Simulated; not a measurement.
# How fast states decay through SrO

Aim: the decay constants that govern tunnelling through SrO.

Program: an electronic-structure code. Level of theory: PBE DFT, plane waves, PAW files, in the first sound run; inputs show where later runs differ. Results are calculated unless marked as measured.

## (1) The starting structure

Symmetry: P6_3/mmc, No. 194, hexagonal system. Conventional cell: a = 4.275 Å, b = 4.275 Å, c = 5.156 Å, α = 90.00°, β = 90.00°, γ = 120.00°. Nearest to Sr lie 5 O at 2.47 to 2.58 Å. Nearest to O lie 5 Sr at 2.47 to 2.58 Å. Farther neighbours and most contacts between anions are not listed.

## (2) Band edges

The energy window and the wavevectors of the next steps follow from the band edges, so these are searched first, off the mesh as well.

The input, input.yaml:

```yaml
crystal:
  lattice:
    - [4.2754662656, 0.0, 0.0]
    - [-2.1377331328, 3.702662399, 0.0]
    - [0.0, 0.0, 5.15559499]
  atoms:
    - { symbol: Sr, position: [0.3333333333, 0.6666666667, 0.75] }
    - { symbol: Sr, position: [0.6666666667, 0.3333333333, 0.25] }
    - { symbol: O, position: [0.3333333333, 0.6666666667, 0.25] }
    - { symbol: O, position: [0.6666666667, 0.3333333333, 0.75] }
kpoints:
  mp_grid: { grid: [6, 6, 5] }
  band_path: { path: [VBM, CBM], npoints: 30 }
scf:
  occupations: { method: fixed }
hamiltonian:
  xc: pbe
output:
  eigenvalues: true
```

Launch:

```
$ dft run input.yaml --threads 2 --pin off --max-ram 4096MiB --backend cpu --events-out ev --progress --plain --runs-dir out
```

Numbers of over 12 decimals in the logs are rounded to 6 here.

What it wrote:

```text
Engine: dft, aarch64-unknown-linux-gnu
Pseudopotentials: kind: paw
Pseudopotential: Sr, paw, valence charge 10, recommended cutoff 420 eV (normal), Sr.paw
Pseudopotential: O, paw, valence charge 6, recommended cutoff 420 eV (normal), O.paw
Functional definition: PBE
  parameter kappa = 0.804
  parameter beta = 0.066725
  exchange = pbe_x(kappa = kappa, mu = beta*pi^2/3)
  correlation = pbe_c(beta = beta)
Crystal: 4 atoms, lattice volume = 81.616 Å³
Basis set: ecut = 420 eV, 1607 PW (Γ)
Bands: 20, of which v1, the nominal top of the filled ones, is band 16 counted from 1 (15 counted from 0)
Symmetry: 24 space group operations
Space group: P63/mmc (ITA 194), of the structure as read, at distance tolerance 4.3e-5 Å
k-points: 21 of 180
Non-local potential: Sr, projectors of the file, l = 0: 3, l = 1: 2, l = 2: 2
Non-local potential: O, projectors of the file, l = 0: 2, l = 1: 2, l = 2: 1
PAW form: soft (Blöchl's): semilocal exchange-correlation on the pseudo side does not see the compensation charge
PAW one-centre angular grid: Sr, 110 points (default); XC on 64 Gauss nodes
PAW one-centre angular grid: O, 110 points (default); XC on 64 Gauss nodes
Initial density: superposition of atomic densities (neutral atoms: chi_scale 0, normalization atom), corrected by the library's trained network
Initial wavefunctions: pseudopotential atomic-orbital guess
Functional: x = pbe(κ = 0.804, μ = 0.219515), c = pbe(β = 0.066725)
SCF iter   1: F=—  HF=-8229.052611 eV  |F-HF|=—  |Δ(HF+E_count)|=         —  Δρ=1.04e-3  dr2=9.24e-4  ethr=1.77e-3  ⟨swp⟩=5.8  Hψ=2248  notcnv=0  defer=27
preconditioner: auto → Resta (q_TF=auto, 2.334 Å⁻¹)  ε∞=3.3  [insulator: Δε(μ)=2.654 eV  Ē_g=14.446 eV  n_scr=20 (ndim 8)  ℏωp=21.7 eV  f_vac=0.111  ε∞_Penn≈3.3]
SCF iter   2: F=—  HF=-8229.051849 eV  |F-HF|=—  |Δ(HF+E_count)|=   7.61e-4  Δρ=7.50e-4  dr2=2.83e-4  ethr=2.89e-6  ⟨swp⟩=3.1  Hψ=1122  notcnv=0  defer=41
SCF iter   3: F=—  HF=-8229.051997 eV  |F-HF|=—  |Δ(HF+E_count)|=   1.47e-4  Δρ=3.02e-4  dr2=7.57e-5  ethr=8.84e-7  ⟨swp⟩=2.0  Hψ=581  notcnv=0  defer=40
SCF iter   4: F=—  HF=-8229.052110 eV  |F-HF|=—  |Δ(HF+E_count)|=   1.13e-4  Δρ=1.49e-4  dr2=2.37e-5  ethr=2.37e-7  ⟨swp⟩=2.0  Hψ=566  notcnv=0  defer=35
SCF iter   5: F=—  HF=-8229.052145 eV  |F-HF|=—  |Δ(HF+E_count)|=   3.51e-5  Δρ=5.86e-5  dr2=4.04e-6  ethr=7.41e-8  ⟨swp⟩=2.1  Hψ=605  notcnv=0  defer=37
SCF iter   6: F=-8229.052148 eV  HF=-8229.052148 eV  |F-HF|=7.49e-8  |Δ(HF+E_count)|=   3.12e-6  Δρ=6.91e-6  dr2=5.00e-8  ethr=3.13e-10  ⟨swp⟩=7.2  Hψ=2487  notcnv=0
SCF 1 converged in 6 iterations: F = -8229.052148 eV  dr2 = 5.00e-8
  greatest PAW one-centre occupation: 0.987 electrons in one spin orbital (limit 2), on the Sr atom at site 1 (counted from 0), in its partial waves of l = 0
NSCF: frozen V_eff on 28 k-points
NSCF: frozen V_eff on 28 k-points
[...]
SCF converged after 6 iterations
Free energy (F): -8229.052148 eV
Harris-Foulkes:  -8229.052148 eV  (|F-HF|=7.49e-8)
Internal energy: -8229.052148 eV  (E = F + TS)
E sigma→0 (E₀):  -8229.052148 eV
Fermi energy:    5.985999 eV
--- Per-component energies (eV) ---
  E_band       = -179.012050
  E_kinetic    = 845.042121
  E_local      = -2099.033090  (includes V_loc(G=0)·N_el)
  E_nonlocal   = 500.141624
  E_hartree    = 622.016736
  E_xc         = -498.151048
  E_vxc        = -517.485816  (∫ρ·V_xc dr)
  E_paw        = -5704.653366  (= ΣΔE_a)
  E_vpaw       = -151.711306  (= ΣTr[D̂ρ^β])
  E_aug_tail   = 0.004802  (compensation charges beyond the density's cutoff)
  E_ewald      = -1894.419926
  E_smearing   = -0.000000  (= −TS)
  E_closure    = 0.000000  (closes the sum)
  Σ components = -8229.052148   (vs F -8229.052148, Δ=0.00e0)
--- Band table (eV; the first three rows and the last of 21) ---
  k-point 0: bands = [... 12 lower, 5.1220, 5.1220, 5.6731, 5.9860, 8.6322, 12.1363, 12.1363, 13.1179]
  k-point 1: bands = [... 12 lower, 5.0681, 5.0681, 5.3599, 5.4782, 9.0236, 12.1941, 12.5273, 12.5273]
  k-point 2: bands = [... 12 lower, 4.9078, 4.9078, 4.9629, 4.9629, 9.8255, 10.8974, 13.4310, 13.4310]
  k-point 20: bands = [... 12 lower, 5.1812, 5.1812, 5.5776, 5.6580, 10.1939, 10.4390, 13.1084, 13.8344]
```

The job ended after 7.8 s (2 threads of Arm Neoverse N1, shared host; peak memory 0.29 GiB; 12 s of CPU time).

In the SCF lines HF is the Harris–Foulkes energy and dr2 the Hartree energy of the density residual, in eV; the loop may stop once dr2 is under the threshold and the program's other checks hold. Hψ counts applications of the Hamiltonian.

This step gave:

```
free energy         : -8229.0521 eV
Fermi energy        : 5.986 eV
gap on the k-mesh   : 2.646 eV
gap on path         : 2.646 eV, by band count; negative where bands overlap
direct gap on path  : 2.646 eV
edge places on path : 0.001473, 0.008544 1/A along the path
```

Electronic bands along the path, in eV, zero at the Fermi level (highest filled level under fixed occupations); v1 is the highest filled band, c1 the lowest empty one:

```tsv
point	v4	v3	v2	v1	c1	c2	c3	c4
VBM	-0.86	-0.86	-0.31	0.00	2.65	6.15	6.15	7.13
halfway	-0.86	-0.86	-0.31	0.00	2.65	6.15	6.15	7.13
CBM	-0.86	-0.86	-0.31	0.00	2.65	6.15	6.15	7.13
```

The electronic bands as a text plot (rows in eV; labels by their first letter):

```
    7.0 |++++++++++++++++++++++++++++++++++++++++++++++++++++++++
    6.6 |
    6.3 |++++++++++++++++++++++++++++++++++++++++++++++++++++++++
    5.9 |
    5.6 |
    5.3 |
    4.9 |
    4.6 |
    4.2 |
    3.9 |
    3.6 |
    3.2 |
    2.9 |
    2.5 |++++++++++++++++++++++++++++++++++++++++++++++++++++++++
    2.2 |
    1.9 |
    1.5 |
    1.2 |
    0.8 |
    0.5 |
    0.2 |********************************************************
   -0.2 |********************************************************
   -0.5 |
   -0.9 |********************************************************
         V                                                      C
```

The searched edges give 2.65 eV, as on the mesh.

## (3) Decaying states in the gap, plane (100), k-mesh 6×5×6

This step: PBE DFT, plane waves, PAW files; complex bands by layer matching along the plane's normal.

The same crystal is laid in a cell whose first two vectors span the (100) plane (indices of the standard conventional cell, whose axes can be ordered otherwise than in the bulk input). At fixed energy and wavevector in the plane the solver finds all kz, real and complex. A few wavevectors are listed, (0, 0) and (0.5, 0) in units of the plane's reciprocal vectors; the slowest state needn't be among them.

The input, input.yaml:

```yaml
crystal:
  lattice:
    - [4.2754662656, 0.0, 0.0]
    - [0.0, 5.15559499, 0.0]
    - [2.1377331328, 0.0, 3.702662399]
  atoms:
    - { symbol: Sr, position: [0.3333333333, 0.25, 0.3333333333] }
    - { symbol: Sr, position: [0.6666666667, 0.75, 0.6666666667] }
    - { symbol: O, position: [0.3333333333, 0.75, 0.3333333333] }
    - { symbol: O, position: [0.6666666667, 0.25, 0.6666666667] }
kpoints:
  mp_grid: { grid: [6, 5, 6] }
scf:
  occupations: { method: fixed }
hamiltonian:
  xc: pbe
output:
  eigenvalues: true
  transmission:
    leads: [[0, 0]]
    kpoints: [[0.0, 0.0], [0.5, 0.0]]
    e_range: [-1.0, 3.65]
    de: 0.12
```

What it wrote:

```text
[...]
Crystal: 4 atoms, lattice volume = 81.616 Å³
Basis set: ecut = 420 eV, 1607 PW (Γ)
Bands: 20, of which v1, the nominal top of the filled ones, is band 16 counted from 1 (15 counted from 0)
Symmetry: 24 space group operations
[...]
k-points: 21 of 180
[...]
SCF iter   1: F=—  HF=-8229.052519 eV  |F-HF|=—  |Δ(HF+E_count)|=         —  Δρ=1.09e-3  dr2=1.02e-3  ethr=1.77e-3  ⟨swp⟩=6.0  Hψ=2219  notcnv=0  defer=29
[...]
SCF iter   6: F=-8229.052148 eV  HF=-8229.052148 eV  |F-HF|=1.03e-7  |Δ(HF+E_count)|=   2.17e-6  Δρ=6.13e-6  dr2=4.90e-8  ethr=3.13e-10  ⟨swp⟩=6.8  Hψ=2496  notcnv=0
SCF 1 converged in 6 iterations: F = -8229.052148 eV  dr2 = 4.90e-8
[...]
transmission: 8 of 16 steps passed
transmission: 16 of 16 steps passed
SCF converged after 6 iterations
Free energy (F): -8229.052148 eV
[...]
Internal energy: -8229.052148 eV  (E = F + TS)
E sigma→0 (E₀):  -8229.052148 eV
Fermi energy:    5.985941 eV
[...]
--- Band table (eV; the first three rows and the last of 21) ---
  k-point 0: bands = [... 12 lower, 5.1220, 5.1220, 5.6730, 5.9859, 8.6321, 12.1364, 12.1364, 13.1179]
  k-point 1: bands = [... 12 lower, 5.1272, 5.2543, 5.6523, 5.9153, 9.3477, 11.7801, 11.8954, 13.5407]
  k-point 2: bands = [... 12 lower, 5.4740, 5.5472, 5.6240, 5.7671, 10.3833, 11.1655, 11.2819, 12.7000]
  k-point 20: bands = [... 12 lower, 5.1812, 5.1812, 5.5775, 5.6580, 10.1938, 10.4390, 13.1084, 13.8344]
--- Transmission ---
  basis      : 195 plane waves across, 8 finite elements along
  points     : 2, as listed
  energies   : 39 from -1.000000 to 3.560000 eV about the Fermi level, 0.120000 eV apart; the leads are filled to 1.323090 eV, and channels, transmission and decay are at 1.280000 eV
  crystal 0  : Sr2O2, at the sites [0, 0], period 3.7027 Å: whole cells are its period
    offset         : up to 0.0000 Å between an atom of the period and one for which it stands
    channels       : 0.000000e0 a spin
    conductance    : none, the energies end too early or step too widely for 300 K: set another output.transmission.e_range or a lower de, or, where they end at an eighth of basis.ecutwfc, a higher one
    slowest decay  : 0.3154 /Å at (0.0000, 0.0000)
```

Run time: 59 s. Hardware: 2 threads; peak memory 0.45 GiB; 57 s of CPU time.

This step gave:

```
level to which the leads are filled                       : 1.323 eV from the Fermi level
decay constant at the filling level, zone centre          : 0.3154 Å⁻¹
decay constant at the filling level, slowest listed point : 0.3154 Å⁻¹
```

K parallel (0, 0); values up to 1.5 1/Å, a degenerate pair printed once or twice; energies at which all values exceed this have no row. Table of Im kz of the slowest decaying states by energy, zero at the highest filled level on the SCF mesh:

```tsv
energy (eV)	decay 1 (Å⁻¹)	decay 2 (Å⁻¹)	decay 3 (Å⁻¹)	decay 4 (Å⁻¹)
-1.00	0.100	0.250	0.267	0.375
-0.76	0.258	0.329	0.368	0.712
-0.64	0.288	0.394	0.454	0.653
-0.40	0.277	0.325	0.458	0.535
-0.28	0.178	0.302	0.336	0.452
-0.04	0.268	0.349	0.356	0.459
0.08	0.275	0.323	0.353	0.408
0.32	0.355	0.400	0.469	0.485
0.44	0.354	0.428	0.471	0.515
0.68	0.348	0.472	0.475	0.564
0.80	0.344	0.472	0.494	0.584
1.04	0.332	0.470	0.526	0.619
1.16	0.324	0.468	0.540	0.630
1.40	0.306	0.463	0.563	0.634
1.52	0.294	0.459	0.573	0.636
1.76	0.268	0.451	0.590	0.637
1.88	0.252	0.446	0.598	0.637
2.12	0.214	0.434	0.611	0.636
2.24	0.190	0.428	0.616	0.635
2.48	0.125	0.413	0.626	0.631
2.60	0.0664	0.405	0.627	0.630
2.84	0.387	0.619	0.626	0.636
2.96	0.376	0.614	0.623	0.639
3.20	0.352	0.600	0.604	0.616
3.32	0.339	0.579	0.599	0.613
3.56	0.308	0.534	0.587	0.605
```

K parallel (0.5, 0); values up to 1.5 1/Å, a degenerate pair printed once or twice; energies at which all values exceed this have no row. Table of Im kz of the slowest decaying states by energy, zero at the highest filled level on the SCF mesh:

```tsv
energy (eV)	decay 1 (Å⁻¹)	decay 2 (Å⁻¹)	decay 3 (Å⁻¹)	decay 4 (Å⁻¹)
-1.00	0.148	0.435	0.773	0.974
-0.76	0.256	0.379	0.697	0.941
-0.64	0.327	0.359	0.651	0.922
-0.40	0.0297	0.313	0.661	0.874
-0.28	0.130	0.131	0.345	0.843
-0.04	0.374	0.501	0.624	0.721
0.08	0.454	0.543	0.692	1.12
0.32	0.547	0.586	0.718	1.10
0.44	0.578	0.596	0.726	1.10
0.68	0.607	0.620	0.740	1.09
0.80	0.608	0.634	0.745	1.08
1.04	0.604	0.646	0.756	1.08
1.16	0.600	0.645	0.761	1.07
1.40	0.589	0.631	0.774	1.07
1.52	0.581	0.620	0.780	1.06
1.76	0.564	0.597	0.790	1.06
1.88	0.553	0.584	0.793	1.05
2.12	0.530	0.559	0.798	1.05
2.24	0.517	0.545	0.798	1.05
2.48	0.488	0.517	0.782	0.814
2.60	0.472	0.502	0.778	0.815
2.84	0.436	0.469	0.771	0.814
2.96	0.416	0.451	0.768	0.812
3.20	0.371	0.411	0.761	0.805
3.32	0.345	0.387	0.757	0.800
3.56	0.284	0.331	0.750	0.789
```

At the listed wavevectors the last open channel is at -0.04 eV and the next at +2.72 eV on the grid. At +1.28 eV, the grid energy nearest the filling level (the middle of the gap on the SCF mesh), the slowest state at the listed wavevectors decays with κ = 0.315 Å⁻¹, its amplitude falling by e over 3.2 Å. Through 1 nm of this crystal that state's transmission falls by exp(−2 × 0.315 Å⁻¹ × 10 Å) = 0.0018.

## (4) Decay over the two-dimensional zone

The listed points could miss the slowest state, so one energy near mid-gap is solved on a mesh of 12×8.

Changes to input.yaml since step 3:

```diff
@@ -18,6 +18,2 @@
   eigenvalues: true
-  transmission:
-    leads: [[0, 0]]
-    kpoints: [[0.0, 0.0], [0.5, 0.0]]
-    e_range: [-1.0, 3.65]
-    de: 0.12
+  transmission: { leads: [[0, 0]], kmesh: [12, 8], e_range: [1.32, 1.33], de: 0.05 }
```

What it wrote:

```text
[...]
Crystal: 4 atoms, lattice volume = 81.616 Å³
Basis set: ecut = 420 eV, 1607 PW (Γ)
Bands: 20, of which v1, the nominal top of the filled ones, is band 16 counted from 1 (15 counted from 0)
Symmetry: 24 space group operations
[...]
k-points: 21 of 180
[...]
SCF iter   1: F=—  HF=-8229.052519 eV  |F-HF|=—  |Δ(HF+E_count)|=         —  Δρ=1.09e-3  dr2=1.02e-3  ethr=1.77e-3  ⟨swp⟩=6.0  Hψ=2219  notcnv=0  defer=29
[...]
SCF iter   6: F=-8229.052148 eV  HF=-8229.052148 eV  |F-HF|=1.03e-7  |Δ(HF+E_count)|=   2.17e-6  Δρ=6.13e-6  dr2=4.90e-8  ethr=3.13e-10  ⟨swp⟩=6.8  Hψ=2496  notcnv=0
SCF 1 converged in 6 iterations: F = -8229.052148 eV  dr2 = 4.90e-8
[...]
transmission: 32 of 280 steps passed
transmission: 56 of 280 steps passed
[...]
transmission: 280 of 280 steps passed
SCF converged after 6 iterations
Free energy (F): -8229.052148 eV
[...]
Internal energy: -8229.052148 eV  (E = F + TS)
E sigma→0 (E₀):  -8229.052148 eV
Fermi energy:    5.985941 eV
[...]
--- Band table (eV; the first three rows and the last of 21) ---
  k-point 0: bands = [... 12 lower, 5.1220, 5.1220, 5.6730, 5.9859, 8.6321, 12.1364, 12.1364, 13.1179]
  k-point 1: bands = [... 12 lower, 5.1272, 5.2543, 5.6523, 5.9153, 9.3477, 11.7801, 11.8954, 13.5407]
  k-point 2: bands = [... 12 lower, 5.4740, 5.5472, 5.6240, 5.7671, 10.3833, 11.1655, 11.2819, 12.7000]
  k-point 20: bands = [... 12 lower, 5.1812, 5.1812, 5.5775, 5.6580, 10.1938, 10.4390, 13.1084, 13.8344]
--- Transmission ---
  basis      : 195 plane waves across, 8 finite elements along
  points     : 35, standing for a mesh of 12 x 8
  energies   : 1 from 1.320000 to 1.320000 eV about the Fermi level; the leads are filled to 1.323090 eV, and channels, transmission and decay are at 1.320000 eV
  crystal 0  : Sr2O2, at the sites [0, 0], period 3.7027 Å: whole cells are its period
[...]
channels       : 0.000000e0 a spin
    conductance    : none, crystal 0 has no channel at the energies, or these end too early or step too widely for 300 K: set another output.transmission.e_range or a lower de, or, where they end at an eighth of basis.ecutwfc, a higher one
    slowest decay  : 0.3122 /Å at (0.0000, 0.0000)
```

Elapsed: 59 s, on 2 threads; peak memory 0.36 GiB; 87 s of CPU time.

Numbers from this step:

* least decay constant on the mesh: 0.3122 Å⁻¹

Slowest decay constant (1/Å; 0 where a channel is open) over k1 and k2. At 1.3200 eV from the Fermi level.

Values, 8 rows by 12 columns:
```
0.725 0.666 0.610 0.562 0.499 0.454 0.437 0.454 0.499 0.562 0.610 0.666
0.675 0.644 0.596 0.526 0.456 0.405 0.386 0.405 0.456 0.526 0.596 0.644
0.632 0.617 0.573 0.491 0.415 0.359 0.338 0.359 0.415 0.491 0.573 0.617
0.593 0.586 0.550 0.472 0.395 0.335 0.312 0.335 0.395 0.472 0.550 0.586
0.632 0.617 0.573 0.491 0.415 0.359 0.338 0.359 0.415 0.491 0.573 0.617
0.675 0.644 0.596 0.526 0.456 0.405 0.386 0.405 0.456 0.526 0.596 0.644
0.725 0.666 0.610 0.562 0.499 0.454 0.437 0.454 0.499 0.562 0.610 0.666
0.760 0.682 0.624 0.592 0.544 0.505 0.490 0.505 0.544 0.592 0.624 0.682
```
Columns: k1 (b1) from -0.5 to 0.417; rows upwards: k2 (b2) from -0.5 to 0.375.

The least value on the mesh is 0.312 Å⁻¹ at +1.32 eV. At that energy the listed points give about 0.312 Å⁻¹ by interpolation, so the mesh holds no clearly slower state.

(Continued in part 2 of 2.)

[Logs are printed without paths, hosts, clocks, repeated set-up lines and the standing remarks that a program may print on its own settings, such as how far it seeks lower states.]

[Hosts, paths, dates, database ids (printed as entryN), source tags and the programs' standing remarks are cut or masked in the printed files.]
